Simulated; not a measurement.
# Preparing LiTaO3 (R3c) as a host crystal

Aim: the runs on the perfect crystal LiTaO3 (R3c) that a defect calculation needs first.

Program: an electronic-structure code. Level of theory: plane-wave PAW DFT, PBE; relaxation of the host's cell and atoms, in the first sound run; inputs show where later runs differ. Results are calculated unless marked as measured.

This is a report of a sequence of runs, with most program output left out.

## 1. Starting point

Symmetry: R3c, No. 161, trigonal system. The conventional cell has a = 5.134 Å, b = 5.134 Å, c = 13.816 Å, α = 90.00°, β = 90.00°, γ = 120.00°. Li has 6 O at 2.03 to 2.27 Å nearest. Nearest to Ta lie 6 O at 1.92 to 2.07 Å. O has 2 Ta at 1.92 to 2.07 Å and 2 Li at 2.03 to 2.27 Å nearest. Farther neighbours and most contacts between anions are not listed.

## 2. Host cell relaxation

Cell and atoms are relaxed together, until forces and stress fall under their thresholds.

cell/input.yaml reads:

```yaml
crystal:
  lattice:
    - [2.5669783, 1.4820456, 4.6054341]
    - [-2.5669783, 1.4820456, 4.6054341]
    - [0.0, -2.9640913, 4.6054341]
  atoms:
    - { symbol: Li, position: [0.28322578, 0.28322578, 0.28322578] }
    - { symbol: Li, position: [0.78322578, 0.78322578, 0.78322578] }
    - { symbol: Ta, position: [0.99946465, 0.99946465, 0.99946465] }
    - { symbol: Ta, position: [0.49946465, 0.49946465, 0.49946465] }
    - { symbol: O, position: [0.86672709, 0.61431885, 0.22446262] }
    - { symbol: O, position: [0.36672709, 0.72446262, 0.11431885] }
    - { symbol: O, position: [0.72446262, 0.11431885, 0.36672709] }
    - { symbol: O, position: [0.11431885, 0.36672709, 0.72446262] }
    - { symbol: O, position: [0.22446262, 0.86672709, 0.61431885] }
    - { symbol: O, position: [0.61431885, 0.22446262, 0.86672709] }
basis:
  ecutwfc: 420
  xc_grid: 2
hamiltonian:
  xc: pbe
kpoints:
  mp_grid: { grid: [7, 7, 7] }
scf:
  occupations: { method: fixed }
  max_iter: 100
relax:
  f_tol: 0.005
  max_steps: 60
  cell: {}
output:
  forces: true
  stress: true
checkpoint:
  write: "../cell.run"
  compress: false
  write_wavefunctions: false
  write_every: 100000
```

Started as:

```console
$ dft run input.yaml --threads 4 --pin off --max-ram 7536MiB --backend cpu --events-out ev --progress --plain --runs-dir out
```

Wall time 28 s (4 threads of Intel Xeon Platinum 8559C (Emerald Rapids), shared host); peak memory 0.58 GiB.

Step by step:

```csv
step,energy less that of the first step (eV),largest force component (eV/Å),pressure (GPa),volume (Å³)
1,0.0000,0.0816,4.62,105.12
2,-0.0228,0.0920,0.01,107.39
3,-0.0253,0.0504,-0.10,107.81
4,-0.0247,0.0194,0.00,108.18
5,-0.0252,0.0095,0.00,108.11
6,-0.0252,0.0035,0.00,108.12
7,-0.0398,0.0035,0.24,108.12
8,-0.0392,0.0014,0.02,108.31
9*,-0.0401,0.0015,0.03,108.31
```

Relaxation steps marked * repeat the geometry before them on a plane-wave basis chosen anew for their cell, so energy and pressure can jump there. The log counts 2 steps on a newly chosen plane-wave basis, not all of them marked here; energy and pressure can jump at such steps.

The run keeps the 6 symmetry operations that it works with, so distortions that break them were not tested.

```csv
"conventional cell, symmetrised",before,after,change
a (Å),5.134,5.191,+1.1 %
b (Å),5.134,5.191,+1.1 %
c (Å),13.816,13.921,+0.8 %
volume (Å³/atom),10.51,10.83,+3.0 %
```

The atoms that moved most (Å, as changes of fractional coordinates times the final cell):

```csv
atom,dx,dy,dz,length
O10,0.006,0.023,0.004,0.024
O6,-0.017,-0.017,0.004,0.024
O5,-0.023,-0.006,0.004,0.024
O7,-0.006,0.023,0.004,0.024
O9,0.017,-0.017,0.004,0.024
O8,0.023,-0.006,0.004,0.024
Li1,0.000,0.000,-0.018,0.018
Li2,0.000,0.000,-0.018,0.018
```

Numbers from this step:

* pressure: 0.02733 GPa

The relaxation ends with a largest force component of 0.0015 eV/Å and a pressure of 0.03 GPa.

## 3. Defect free supercell relaxed from its symmetric sites

This cell, the one that will hold the defects, is built from the relaxed host. Its coarser k-points can move the atoms a little, so it is relaxed from the symmetric sites, as the reference for the test of stability.

This step: plane-wave PAW DFT, PBE; relaxation of the defect-free supercell from its symmetric sites.

System of this step: LiTaO3 (R3c). The cell holds 80 atoms: 16 Li, 16 Ta and 48 O. Cell: a = 11.049 Å, b = 11.049 Å, c = 11.049 Å, α = 56.1°, β = 56.1°, γ = 56.1°.

pristine.symmetric/input.yaml reads:

```yaml
crystal:
  lattice:
    - [5.1913826444, 2.9972461336, 9.2809521983]
    - [-5.1913826444, 2.9972461336, 9.2809521983]
    - [0.0, -5.994492368, 9.2809521657]
  atoms:
    - { symbol: Li, position: [0.1409589132, 0.1409589132, 0.1409589132] }
    - { symbol: Li, position: [0.3909589131, 0.3909589131, 0.3909589131] }
    - { symbol: Ta, position: [0.4999062517, 0.4999062517, 0.4999062517] }
    - { symbol: Ta, position: [0.2499062517, 0.2499062517, 0.2499062517] }
    - { symbol: O, position: [0.430964136, 0.3091782281, 0.113091966] }
    - { symbol: O, position: [0.180964136, 0.363091966, 0.0591782281] }
    - { symbol: O, position: [0.363091966, 0.0591782281, 0.180964136] }
    - { symbol: O, position: [0.0591782281, 0.180964136, 0.363091966] }
[... 68 atom lines left out ...]
    - { symbol: O, position: [0.863091966, 0.5591782281, 0.680964136] }
    - { symbol: O, position: [0.5591782281, 0.680964136, 0.863091966] }
    - { symbol: O, position: [0.6130919661, 0.930964136, 0.8091782281] }
    - { symbol: O, position: [0.8091782281, 0.6130919661, 0.930964136] }
basis:
  ecutwfc: 420
  xc_grid: 2
hamiltonian:
  xc: pbe
kpoints:
  mp_grid: { grid: [1, 1, 1] }
scf:
  occupations: { method: fermi_dirac, width: 0.01 }
  max_iter: 80
output:
  forces: true
relax:
  f_tol: 0.01
  max_steps: 60
  escape_saddle: false
checkpoint:
  write: "../pristine.symmetric.run"
  compress: false
  write_wavefunctions: false
  write_every: 100000
```

Elapsed: 26 s, on 4 threads; peak memory 1.3 GiB.

Relaxation path:

```csv
step,energy less that of the first step (eV),largest force component (eV/Å)
1,0.0000,0.3286
2,-0.0459,0.2312
3,-0.0800,0.1316
4,-0.0970,0.0327
5,-0.0990,0.0268
6,-0.1043,0.0039
```

The run keeps the 48 symmetry operations that it works with, so distortions that break them were not tested.

The atoms that moved most (Å):

```csv
atom,dx,dy,dz,length
Ta3,0.000,0.000,0.024,0.024
Ta24,0.000,0.000,0.024,0.024
Ta44,0.000,0.000,0.024,0.024
Ta14,0.000,0.000,0.024,0.024
Ta4,0.000,0.000,0.024,0.024
Ta23,0.000,0.000,0.024,0.024
Ta43,0.000,0.000,0.024,0.024
Ta13,0.000,0.000,0.024,0.024
```

The relaxation ends 1.3 meV an atom lower, with a largest force component of 0.0039 eV/Å.

## 4. Defect free supercell relaxed from displaced atoms

This step: plane-wave PAW DFT, PBE; relaxation of the defect-free supercell from random displacements, a test of the host's stability.

pristine.rattled/input.yaml, as its differences from pristine.symmetric/input.yaml of step 3:

```diff
@@ -100,6 +100,6 @@
   f_tol: 0.01
-  max_steps: 60
-  escape_saddle: false
+  max_steps: 120
+  random_displacement: { amplitude: 0.08, seed: 2248 }
 checkpoint:
-  write: "../pristine.symmetric.run"
+  write: "../pristine.rattled.run"
   compress: false
```

Run time: 27 s. Hardware: 4 threads; peak memory 1.3 GiB.

The steps of the relaxation:

```csv
step,energy less that of the first step (eV),largest force component (eV/Å)
1,0.0000,3.8257
2,-3.2504,0.9510
3,-3.7613,0.2684
4,-3.9087,0.0382
5,-3.9106,0.0041
```

The atoms that moved most (Å, from the sites as typed, ahead of the random displacement, the mean shift of all atoms taken out):

```csv
atom,dx,dy,dz,length
Ta14,0.000,0.000,0.024,0.024
Ta64,0.000,0.000,0.024,0.024
Ta23,0.000,0.000,0.024,0.024
Ta73,0.000,0.000,0.024,0.024
Ta3,0.000,0.000,0.024,0.024
Ta33,0.000,0.000,0.024,0.024
Ta43,0.000,0.000,0.024,0.024
Ta54,0.000,0.000,0.024,0.024
```

The relaxation ends 49 meV an atom lower than the displaced start, with a largest force component of 0.0041 eV/Å.

## 5. What came out

```yaml
primitive_cell_vectors_lengths: 5.524, 5.524, 5.524 Å
supercell_relaxed_in_its_symmetry_less_the_displaced_and_relaxed_one: 0.000 eV
```

In words: Step 2: The cell grew by 3.0 % in volume. Step 2: From the first step to the last the energy fell by 0.040 eV, across changes of basis, and the largest move was 0.024 Å (O10 and 5 other atoms alike). Step 4: The energy fell by 3.911 eV from the randomly displaced start; against the sites as typed, Ta14 ends farthest off, by 0.02 Å, once the mean shift is taken out. The displaced cell ends within 0.01 eV of the symmetric one relaxed in its symmetry, so no lower structure shows in this supercell. All at zero temperature.

[Logs are printed without paths, hosts, clocks, repeated set-up lines and the standing remarks that a program may print on its own settings, such as how far it seeks lower states.]

[Hosts, paths, dates, database ids (printed as entryN), source tags and the programs' standing remarks are cut or masked in the printed files.]

[Runs of the host that timed out are not shown.]

[For some hosts the program warned that the k-mesh of the response run may be too coarse for force constants and the static dielectric constant; such warnings are not always shown.]
